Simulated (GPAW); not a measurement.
Computed results, one entry a study.

**How K2S absorbs and reflects light**

The structure is cubic, space group Fm-3m (No. 225). Conventional cell: a = 7.391 Å, b = 7.391 Å, c = 7.391 Å, α = 90.00°, β = 90.00°, γ = 90.00°. Nearest to K lie 4 S at 3.20 Å. Nearest to S lie 8 K at 3.20 Å. Farther neighbours and most contacts between anions are not listed.

```
K S
1.0
     0.00000    3.69550    3.69550
     3.69550    0.00000    3.69550
     3.69550    3.69550    0.00000
K S
2 1
Direct
  0.75000 0.75000 0.75000
  0.25000 0.25000 0.25000
  0.00000 0.00000 0.00000
```

* method: DFT, PBE, plane-wave PAW (GPAW data sets), scalar-relativistic, RPA, optical limit (and 2 further levels or steps)
* program: GPAW 26.7.0
* settings of one run: response mesh 8×8×8, line width 0.1 eV, local field cutoff 60 eV, cutoff 500 eV, RPA kernel
* cost: 3 runs, 2.2 min in all on 1 thread of Arm Neoverse V2, shared host (the runs of this entry)
* notes: Excitons and phonon-assisted transitions are missing; PBE gaps are as a rule too small, which pulls the onset down and ε∞ up. Distinct maxima of Im ε, read by a parabola through the highest points, lie at 4.34 eV (2.7), 5.59 eV (2.9), 8.66 eV (2.5) and 8.99 eV (3.0).
* electronic dielectric constant ε∞, mean over x, y and z (by symmetry where fewer were run) (RPA): 2.80
* main peak of Im epsilon, first axis: 8.99 eV
* centre of weight of the strongest loss peak in the window, first axis: 10.2 eV

At this level (PBE, RPA) K2S has ε∞ = 2.80 and n = 1.69 at 1550 nm, and Im ε peaks at 9.0 eV. On the mesh the gap is 2.40 eV and the least direct gap 2.60 eV, so on this mesh the band edges lie at different points.

[Machine, clock and banner lines and Python warnings are left out of the logs.]

[Logs are printed without paths, hosts, clocks, repeated set-up lines and the standing remarks that a program may print on its own settings, such as how far it seeks lower states.]

[Hosts, paths, dates, database ids (printed as entryN), source tags and the programs' standing remarks are cut or masked in the printed files.]
